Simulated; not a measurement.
## Lattice dynamics of Mg3Sb2 (P-3m1)

Aim: the vibrations of Mg3Sb2 (P-3m1), their spectra, and whether the structure is stable.

Method: DFT PBE, scalar-relativistic, plane waves, PAW; PAW set soft_1.

The database entry behind the starting cell differs from later determinations by our own check (about 0.5 % long), so it need not match the best structure at ambient conditions.

### Step 1. Set-up

The structure is trigonal, space group P-3m1 (No. 164). The conventional cell has a = 4.582 Å, b = 4.582 Å, c = 7.244 Å, α = 90.00°, β = 90.00°, γ = 120.00°. Mg has 4 Sb at 2.82 to 2.86 Å nearest. Mg has 6 Sb at 3.15 Å nearest. Nearest to Sb lie 7 Mg at 2.82 to 3.15 Å. Farther neighbours are not listed.

### Step 2. Bringing the structure to rest

Harmonic phonons are second derivatives at a point where the forces vanish, and they are wanted at zero stress, so atoms and cell are relaxed first.

The input, input.yaml:

```yaml
crystal:
  lattice:
    - [4.582, 0.0, 0.0]
    - [-2.291, 3.9681284001, 0.0]
    - [0.0, 0.0, 7.244]
  atoms:
    - { symbol: Mg, position: [0.3333333333, 0.6666666667, 0.63] }
    - { symbol: Mg, position: [0.6666666667, 0.3333333333, 0.37] }
    - { symbol: Mg, position: [0.0, 0.0, 0.0] }
    - { symbol: Sb, position: [0.3333333333, 0.6666666667, 0.235] }
    - { symbol: Sb, position: [0.6666666667, 0.3333333333, 0.765] }
kpoints:
  mp_grid: { grid: [9, 9, 6] }
hamiltonian:
  xc: pbe
  pseudopotentials: { kind: paw, paw: { folder: soft_1 } }
scf:
  occupations: { method: gaussian, width: 0.01 }
output:
  forces: true
  stress: true
  eigenvalues: true
relax:
  adjacent_minimum: "off"
  f_tol: 0.005
  max_steps: 80
  cell: { stress_tol: 0.05 }
```

Launch:

```
dft run input.yaml --threads 4 --pin off --max-ram 15360MiB --backend cpu --events-out ev --progress --plain --runs-dir out
```

Numbers of over 12 decimals in the logs are rounded to 6 here.

What it wrote:

```text
Engine: dft, aarch64-unknown-linux-gnu
Pseudopotentials: kind: paw
Pseudopotential: Mg, paw, valence charge 10, recommended cutoff 420 eV (normal), soft_1/Mg.paw
Pseudopotential: Sb, paw, valence charge 15, recommended cutoff 420 eV (normal), soft_1/Sb.paw
Functional definition: PBE
  parameter kappa = 0.804
  parameter beta = 0.066725
  exchange = pbe_x(kappa = kappa, mu = beta*pi^2/3)
  correlation = pbe_c(beta = beta)
Crystal: 5 atoms, lattice volume = 131.710 Å³
Basis set: ecut = 420 eV, 2599 PW (Γ), exchange–correlation on 64×64×100 points (8 copies of the dense FFT grid, shifted against one another)
Bands: 36, of which v1, the nominal top of the filled ones, is band 30 counted from 1 (29 counted from 0)
Symmetry: 12 space group operations
Space group: P-3m1 (ITA 164), of the structure as read, at distance tolerance 5.1e-5 Å
k-points: 62 of 486
Non-local potential: Mg, projectors of the file, l = 0: 3, l = 1: 2, l = 2: 1
Non-local potential: Sb, projectors of the file, l = 0: 2, l = 1: 2, l = 2: 2, l = 3: 1
PAW form: soft (Blöchl's): semilocal exchange-correlation on the pseudo side does not see the compensation charge
PAW one-centre angular grid: Mg, 110 points (default); XC on 64 Gauss nodes
PAW one-centre angular grid: Sb, 590 points (default); XC on 64 Gauss nodes
Initial density: superposition of atomic densities (chi_scale 0.1, normalization cell, long waves kept (reshape's long-wave potential 0.05 eV rms))
Initial wavefunctions: pseudopotential atomic-orbital guess
Functional: x = pbe(κ = 0.804, μ = 0.219515), c = pbe(β = 0.066725)
SCF iter   1: F=—  HF=-18742.537979 eV  |F-HF|=—  |Δ(HF+E_count)|=         —  Δρ=2.91e-2  dr2=1.34e0  ethr=3.10e-3  ⟨swp⟩=8.2  Hψ=10645  notcnv=0
preconditioner: auto → Resta (q_TF=auto, 2.393 Å⁻¹)  ε∞=4.3  [insulator: Δε(μ)=0.226 eV  Ē_g=7.157 eV  σ=0.010 eV  W_gap=1.00  n_scr=34 (ndim 8)  ℏωp=12.9 eV  f_vac=0.003  D(μ)=0.00/eV (n_scr^D=0)  ε∞_Penn≈4.3]
SCF iter   2: F=—  HF=-18742.353278 eV  |F-HF|=—  |Δ(HF+E_count)|=   1.85e-1  Δρ=1.47e-2  dr2=2.51e-1  ethr=2.23e-3  ⟨swp⟩=4.0  Hψ=4571  notcnv=0  defer=91
SCF iter   3: F=—  HF=-18742.398914 eV  |F-HF|=—  |Δ(HF+E_count)|=   4.56e-2  Δρ=4.75e-3  dr2=3.24e-2  ethr=4.18e-4  ⟨swp⟩=2.3  Hψ=2767  notcnv=0  defer=91
SCF iter   4: F=—  HF=-18742.407100 eV  |F-HF|=—  |Δ(HF+E_count)|=   8.19e-3  Δρ=6.94e-4  dr2=8.48e-4  ethr=5.40e-5  ⟨swp⟩=2.0  Hψ=2922  notcnv=0  defer=91
SCF iter   5: F=—  HF=-18742.407693 eV  |F-HF|=—  |Δ(HF+E_count)|=   5.93e-4  Δρ=1.92e-4  dr2=8.43e-5  ethr=1.41e-6  ⟨swp⟩=2.9  Hψ=4193  notcnv=0  defer=91
SCF iter   6: F=—  HF=-18742.407737 eV  |F-HF|=—  |Δ(HF+E_count)|=   4.44e-5  Δρ=7.14e-5  dr2=1.25e-5  ethr=1.41e-7  ⟨swp⟩=2.0  Hψ=4165  notcnv=0  defer=91
SCF iter   7: F=—  HF=-18742.407753 eV  |F-HF|=—  |Δ(HF+E_count)|=   1.61e-5  Δρ=1.89e-5  dr2=8.18e-7  ethr=2.09e-8  ⟨swp⟩=2.0  Hψ=3929  notcnv=0  defer=91
[...]
SCF iter   3: F=—  HF=-18742.444903 eV  |F-HF|=—  |Δ(HF+E_count)|=   2.23e-4  Δρ=7.77e-6  dr2=1.09e-8  ethr=4.62e-10  ⟨swp⟩=2.0  Hψ=2740  notcnv=0
SCF iter   4: F=—  HF=-18742.444905 eV  |F-HF|=—  |Δ(HF+E_count)|=   1.34e-6  Δρ=9.31e-7  dr2=5.63e-10  ethr=1.81e-11  ⟨swp⟩=2.6  Hψ=3994  notcnv=0
SCF iter   5: F=—  HF=-18742.444905 eV  |F-HF|=—  |Δ(HF+E_count)|=   1.47e-8  Δρ=1.49e-7  dr2=5.61e-11  ethr=1.00e-12  ⟨swp⟩=5.0  Hψ=9025  notcnv=0
SCF iter   6: F=-18742.444905 eV  HF=-18742.444905 eV  |F-HF|=7.28e-12  |Δ(HF+E_count)|=  1.46e-11  Δρ=4.52e-8  dr2=7.70e-12  ethr=1.00e-12  ⟨swp⟩=4.0  Hψ=7222  notcnv=0
SCF 5 converged in 6 iterations: F = -18742.444905 eV  dr2 = 7.70e-12
relax step   5: F+E_penalty+E_count = -18742.44490463 eV  Δ(F+E_penalty+E_count) = -7.079e-5 eV  max|allowed force component| = 3.969e-3 eV/Å  Δτ_max = 0.0000 Å  P = +0.019 GPa  Ω = 132.950 Å³  stress off target by 2.60e-2 GPa  SCF on the basis re-selected at this cell (its energy is not comparable with the rows above)  (6 SCF iters)
basis re-selected at this cell: Δ(F+E_penalty+E_count) = -7.079e-5 eV, ΔP = -0.000 GPa vs the last step (what re-selecting the basis moved, of the pressure what is left beyond the Pulay correction that the steps carried, after the strain that the cell walked since its last selection, with what the two solves' SCF thresholds leave and, on support functions, any second-order correction that the steps lacked; it is no m [...]
SCF converged after 6 iterations
Free energy (F): -18742.444905 eV
Harris-Foulkes:  -18742.444905 eV  (|F-HF|=7.28e-12)
Internal energy: -18742.444905 eV  (E = F + TS)
E sigma→0 (E₀):  -18742.444905 eV
Fermi energy:    7.305334 eV
--- Per-component energies (eV) ---
  E_band       = -1434.509686
  E_kinetic    = 537.277237
  E_local      = -8597.324309  (includes V_loc(G=0)·N_el)
  E_nonlocal   = 1368.621606
  E_hartree    = 3199.324568
  E_xc         = -275.369133
  E_vxc        = -282.123099  (∫ρ·V_xc dr)
  E_paw        = -9998.502081  (= ΣΔE_a)
  E_vpaw       = -859.610207  (= ΣTr[D̂ρ^β])
  E_aug_tail   = -0.000193  (compensation charges beyond the density's cutoff)
  E_ewald      = -4976.472600
  E_smearing   = -0.000000  (= −TS)
  E_closure    = 0.000000  (closes the sum)
  Σ components = -18742.444905   (vs F -18742.444905, Δ=0.00e0)
--- Forces (eV/Å), atoms counted from 1 ---
  atom   1  Mg     0.00000000    -0.00000000     0.00395618
  atom   2  Mg     0.00000000     0.00000000    -0.00395618
  atom   3  Mg    -0.00000000     0.00000000     0.00000000
  atom   4  Sb     0.00000000     0.00000000     0.00396879
  atom   5  Sb    -0.00000000    -0.00000000    -0.00396879
  max |Σ_I F_I| component: 9.25e-18 eV/Å
--- Stress (GPa, compression-positive) ---
        0.025963       0.000000      -0.000000
        0.000000       0.025963       0.000000
       -0.000000       0.000000       0.006445
  P = ⅓ Tr σ = 0.0195 GPa (0.195 kbar)
--- Band table (eV; the first three rows and the last of 62) ---
  k-point 0: bands = [... 26 lower, 6.1774, 6.8655, 6.8655, 7.2468, 8.2718, 8.4517, 10.3080, 10.3080, ... 2 higher]
  k-point 1: bands = [... 26 lower, 6.2199, 6.4694, 6.8184, 6.8184, 8.5214, 8.8441, 10.1738, 10.1738, ... 2 higher]
  k-point 2: bands = [... 26 lower, 6.3390, 6.3390, 6.6888, 6.6888, 8.7354, 9.2064, 10.0122, 10.0122, ... 2 higher]
  k-point 61: bands = [... 26 lower, 3.3094, 3.9943, 6.2784, 6.2784, 9.0090, 9.0090, 9.7644, 9.7902, ... 2 higher]
--- Relaxed structure (4 steps of the walk, 4 accepted, 1 SCFs on fresh bases) ---
  F+E_penalty+E_count = -18742.44490463 eV   max|allowed force component| = 3.969e-3 eV/Å   (the final SCF, on the basis selected at the relaxed cell)
  cell:  # Å, volume = 132.9498 Å³
    - [4.594136, 0.0, 3.956133939102402e-18]
    - [-2.297068, 3.978638, -1.978066969551201e-18]
    - [6.25452515386366e-18, 0, 7.273602]
  atoms:
    - { symbol: Mg, position: [0.333333, 0.666667, 0.631987] }
    - { symbol: Mg, position: [0.666667, 0.333333, 0.368013] }
    - { symbol: Mg, position: [0, 0, 3.831526175542368e-19] }
    - { symbol: Sb, position: [0.333333, 0.666667, 0.225619] }
    - { symbol: Sb, position: [0.666667, 0.333333, 0.774381] }
```

Wall time 21 s (4 threads of Arm Neoverse V1, shared host); peak memory 0.56 GiB; 81 s of CPU time.

Step by step:

| step | energy less that of the first step (eV) | largest force component (eV/Å) | pressure (GPa) | volume (Å³) |
| --- | --- | --- | --- | --- |
| 1 | 0.0000 | 0.4783 | 0.90 | 131.71 |
| 2 | -0.0107 | 0.3684 | -0.46 | 133.59 |
| 3 | -0.0369 | 0.0287 | -0.06 | 133.15 |
| 4 | -0.0371 | 0.0040 | 0.02 | 132.95 |
| 5* | -0.0372 | 0.0040 | 0.02 | 132.95 |

Relaxation steps marked * repeat the geometry before them on a plane-wave basis chosen anew for their cell, so energy and pressure can jump there.

The run keeps the 12 symmetry operations that it works with, so distortions that break them were not tested.

| conventional cell, symmetrised | before | after | change |
| --- | --- | --- | --- |
| a (Å) | 4.582 | 4.594 | +0.3 % |
| b (Å) | 4.582 | 4.594 | +0.3 % |
| c (Å) | 7.244 | 7.274 | +0.4 % |
| volume (Å³/atom) | 26.34 | 26.59 | +0.9 % |

The atoms that moved most (Å, as changes of fractional coordinates times the final cell):

| atom | dx | dy | dz | length |
| --- | --- | --- | --- | --- |
| Sb5 | 0.000 | 0.000 | 0.068 | 0.068 |
| Sb4 | 0.000 | 0.000 | -0.068 | 0.068 |
| Mg2 | 0.000 | 0.000 | -0.014 | 0.014 |
| Mg1 | 0.000 | 0.000 | 0.014 | 0.014 |

Final coordinates:

```cif
data_structure
_symmetry_space_group_name_H-M 'P 1'
_symmetry_Int_Tables_number 1
_cell_length_a 4.5941
_cell_length_b 4.5941
_cell_length_c 7.2736
_cell_angle_alpha 90.000
_cell_angle_beta 90.000
_cell_angle_gamma 120.000
_cell_volume 132.95
loop_
_atom_site_label
_atom_site_type_symbol
_atom_site_fract_x
_atom_site_fract_y
_atom_site_fract_z
_atom_site_occupancy
Mg1 Mg 0.33333 0.66667 0.63199 1
Mg2 Mg 0.66667 0.33333 0.36801 1
Mg3 Mg 0.00000 0.00000 0.00000 1
Sb4 Sb 0.33333 0.66667 0.22562 1
Sb5 Sb 0.66667 0.33333 0.77438 1
```

Numbers from this step:

```
pressure           : 0.01946 GPa
gap on the k-mesh  : 0.1185 eV
volume per atom    : 26.59 Å³
direct gap on mesh : 1.025 eV
```

In this step the volume went from 26.34 to 26.59 Å³/atom.

### Step 3. Relaxing to small forces for the phonons

Phonons need a cell at rest on their own settings, so the relaxation is repeated with tight tolerances on forces and stress, using the mesh and the filling of the phonon run that follows.

input.yaml, the sections that differ from step 2:

```yaml
crystal:
  lattice:
    - [4.5941355994, 0.0, 0.0]
    - [-2.2970677997, 3.9786381375, 0.0]
    - [0.0, 0.0, 7.2736021878]
  atoms:
    - { symbol: Mg, position: [0.3333333333, 0.6666666667, 0.6319872923] }
    - { symbol: Mg, position: [0.6666666667, 0.3333333333, 0.3680127077] }
    - { symbol: Mg, position: [0.0, 0.0, 0.0] }
    - { symbol: Sb, position: [0.3333333333, 0.6666666667, 0.2256187794] }
    - { symbol: Sb, position: [0.6666666667, 0.3333333333, 0.7743812206] }
kpoints:
  mp_grid: { grid: [10, 10, 6] }
relax:
  adjacent_minimum: "off"
  f_tol: 0.001
  max_steps: 60
  cell: { stress_tol: 0.01 }
# hamiltonian, scf, output: as in step 2
```

What it wrote:

```text
[...]
Crystal: 5 atoms, lattice volume = 132.950 Å³
Basis set: ecut = 420 eV, 2647 PW (Γ), exchange–correlation on 64×64×100 points (8 copies of the dense FFT grid, shifted against one another)
Bands: 36, of which v1, the nominal top of the filled ones, is band 30 counted from 1 (29 counted from 0)
Symmetry: 12 space group operations
[...]
k-points: 72 of 600
[...]
cell:  # Å, volume = 133.0269 Å³
    - [4.595568, 0, 0]
    - [-2.297784, 3.979878, 0]
    - [0, 0, 7.273283]
  atoms:
    - { symbol: Mg, position: [0.333333, 0.666667, 0.632187] }
    - { symbol: Mg, position: [0.666667, 0.333333, 0.367813] }
    - { symbol: Mg, position: [0, 0, 0] }
    - { symbol: Sb, position: [0.333333, 0.666667, 0.225741] }
    - { symbol: Sb, position: [0.666667, 0.333333, 0.774259] }
[key lines of the parts left out:]
SCF converged after 7 iterations
Free energy (F): -18742.445481 eV
Fermi energy:    7.296019 eV
P = ⅓ Tr σ = -0.0009 GPa (-0.009 kbar)
```

Wall time 19 s (4 threads); peak memory 0.58 GiB; 72 s of CPU time.

Little changed from the start: no atom moved by 0.005 Å and no cell edge by 0.1 %.

Numbers from this step:

- pressure: -9.06e-4 GPa
- gap on the k-mesh: 0.1082 eV
- volume per atom: 26.61 Å³
- direct gap on mesh: 1.020 eV

The largest force component left is 0.48 meV/Å and the pressure is -0.001 GPa, within the tolerances set. The cell now holds 26.61 Å³/atom.

### Step 4. Linear response at the zone centre

The zone centre comes first: it holds the modes that light can see, as far as symmetry allows. No field response is asked.

input.yaml, the sections that differ from step 3:

```yaml
crystal:
  lattice:
    - [4.5955676693, 0.0, 0.0]
    - [-2.2977838347, 3.9798783464, 0.0]
    - [0.0, 0.0, 7.2732834112]
  atoms:
    - { symbol: Mg, position: [0.3333333333, 0.6666666667, 0.6321870521] }
    - { symbol: Mg, position: [0.6666666667, 0.3333333333, 0.3678129479] }
    - { symbol: Mg, position: [0.0, 0.0, 0.0] }
    - { symbol: Sb, position: [0.3333333333, 0.6666666667, 0.225740751] }
    - { symbol: Sb, position: [0.6666666667, 0.3333333333, 0.774259249] }
output:
  eigenvalues: true
phonons:
  method: dfpt
# kpoints, hamiltonian, scf: as in step 3
# relax: removed
```

What it wrote:

```text
[...]
Crystal: 5 atoms, lattice volume = 133.027 Å³
Basis set: ecut = 420 eV, 2647 PW (Γ), exchange–correlation on 64×64×100 points (8 copies of the dense FFT grid, shifted against one another)
Bands: 36, of which v1, the nominal top of the filled ones, is band 30 counted from 1 (29 counted from 0)
Symmetry: 12 space group operations
k-points: 172 of 600 (irreducible under 2 space group operations, time reversal used)
[...]
SCF iter   1: F=—  HF=-18742.561932 eV  |F-HF|=—  |Δ(HF+E_count)|=         —  Δρ=2.86e-2  dr2=1.27e0  ethr=3.10e-3  ⟨swp⟩=8.1  Hψ=29359  notcnv=0
[...]
SCF iter  12: F=-18742.445481 eV  HF=-18742.445481 eV  |F-HF|=3.64e-12  |Δ(HF+E_count)|=    0.00e0  Δρ=3.87e-8  dr2=2.48e-12  ethr=1.00e-12  ⟨swp⟩=12.6  Hψ=35022  notcnv=0
SCF 1 converged in 12 iterations: F = -18742.445481 eV  dr2 = 2.48e-12
[...]
DFPT response loops at Γ: preconditioner auto → Resta (q_TF=auto, 2.389 Å⁻¹)  ε∞=23.5 (no band partly filled); β = 1.00, the filter's whole step (`scf.mixing.beta` (0.50) is not read by the response loops at its default; to damp them type it under 1.00, their step now; it binds the ground state too); Broyden in place of MSR1
SCF converged after 12 iterations
Free energy (F): -18742.445481 eV
[...]
Internal energy: -18742.445481 eV  (E = F + TS)
E sigma→0 (E₀):  -18742.445481 eV
Fermi energy:    7.296020 eV
[...]
--- Band table (eV; the first three rows and the last of 172) ---
  k-point 0: bands = [... 26 lower, 6.1693, 6.8574, 6.8574, 7.2427, 8.2624, 8.4411, 10.2984, 10.2984, ... 2 higher]
  k-point 1: bands = [... 26 lower, 6.2119, 6.4651, 6.8103, 6.8103, 8.5112, 8.8344, 10.1648, 10.1648, ... 2 higher]
  k-point 2: bands = [... 26 lower, 6.3309, 6.3309, 6.6808, 6.6808, 8.7253, 9.1965, 10.0037, 10.0037, ... 2 higher]
  k-point 171: bands = [... 26 lower, 4.0863, 4.4992, 5.1990, 5.8171, 8.3218, 9.7953, 9.9906, 10.7194, ... 2 higher]
--- Phonons (Γ-DFPT): 6 representative perturbations + reference, on 172 of 600 k-points (Σ response iterations 20) ---
  k mesh reduced under 2 symmetry operations, with k and −k counted as one. Each operation leaves every solved perturbation unchanged. A smaller set is not used because it would not reduce the number of displacements times k-points to solve
  ASR residual: 2.109e-5 → 0.000e0 eV/Å²; symmetrization residual: 1.399e-5 eV/Å²
  ASR residual per site (eV/Å²): 3.36e-6 3.36e-6 1.06e-5 2.11e-5 2.11e-5
  Γ frequencies (cm⁻¹): 0.00 0.00 0.00 72.72 72.72 113.67 118.17 118.17 137.34 209.96 213.55 213.55 232.14 232.14 240.07
  non-analytic LO–TO correction: not included (Born effective charges unavailable; polar crystals: no LO–TO splitting at Γ)
```

It took 2.2 min on 4 threads; peak memory 2.3 GiB; 8.6 min of CPU time.

In the SCF lines HF is the Harris–Foulkes energy and dr2 the Hartree energy of the density residual, in eV; the loop may stop once dr2 is under the threshold and the program's other checks hold. Hψ counts applications of the Hamiltonian.

This step gave:

```
sum-rule residual before enforcement                    : 2.11e-5 eV/Å²
point group                                             : -3m
highest optical mode at the zone centre (no LO-TO term) : 240.1 cm⁻¹
lowest optical zone-centre mode                         : 72.72 cm⁻¹
```

Without the LO-TO term. Patterns of degenerate modes are one choice out of their space. The modes at Γ (shares of kinetic energy by element, %):

| mode | frequency (cm⁻¹) | symmetry | Mg % | Sb % |
| --- | --- | --- | --- | --- |
| 1 | 0.0 | acoustic | 23 | 77 |
| 2 | 0.0 | acoustic | 23 | 77 |
| 3 | 0.0 | acoustic | 23 | 77 |
| 4 | 72.7 | Eg | 8 | 92 |
| 5 | 72.7 | Eg | 8 | 92 |
| 6 | 113.7 | A1g | 2 | 98 |
| 7 | 118.2 | Eu | 93 | 7 |
| 8 | 118.2 | Eu | 93 | 7 |
| 9 | 137.3 | A2u | 80 | 20 |
| 10 | 210.0 | A1g | 98 | 2 |
| 11 | 213.6 | Eu | 84 | 16 |
| 12 | 213.6 | Eu | 84 | 16 |
| 13 | 232.1 | Eg | 92 | 8 |
| 14 | 232.1 | Eg | 92 | 8 |
| 15 | 240.1 | A2u | 97 | 3 |

Displacements in mode 4 (72.7 cm⁻¹), the largest set to 1:
```
Mg1  0.01 -0.66  0.00
Mg2 -0.01  0.66  0.00
Mg3  0.00  0.00  0.00
Sb4 -0.01  1.00  0.00
Sb5  0.01 -1.00  0.00
```

Displacements in mode 15 (240.1 cm⁻¹), the largest set to 1:
```
Mg1  0.00  0.00  1.00
Mg2  0.00  0.00  1.00
Mg3  0.00  0.00 -1.00
Sb4  0.00  0.00 -0.10
Sb5  0.00  0.00 -0.10
```

Before it was imposed, the acoustic sum rule was missed by 2.1e-5 eV/Å². Small misses are needed for a sound result but don't prove that mesh and cutoff are converged. The lowest optical mode is real, 72.7 cm⁻¹.

(Continued in part 2 of 2.)

[Logs are printed without paths, hosts, clocks, repeated set-up lines and the standing remarks that a program may print on its own settings, such as how far it seeks lower states.]

[Hosts, paths, dates, database ids (printed as entryN), source tags and the programs' standing remarks are cut or masked in the printed files.]
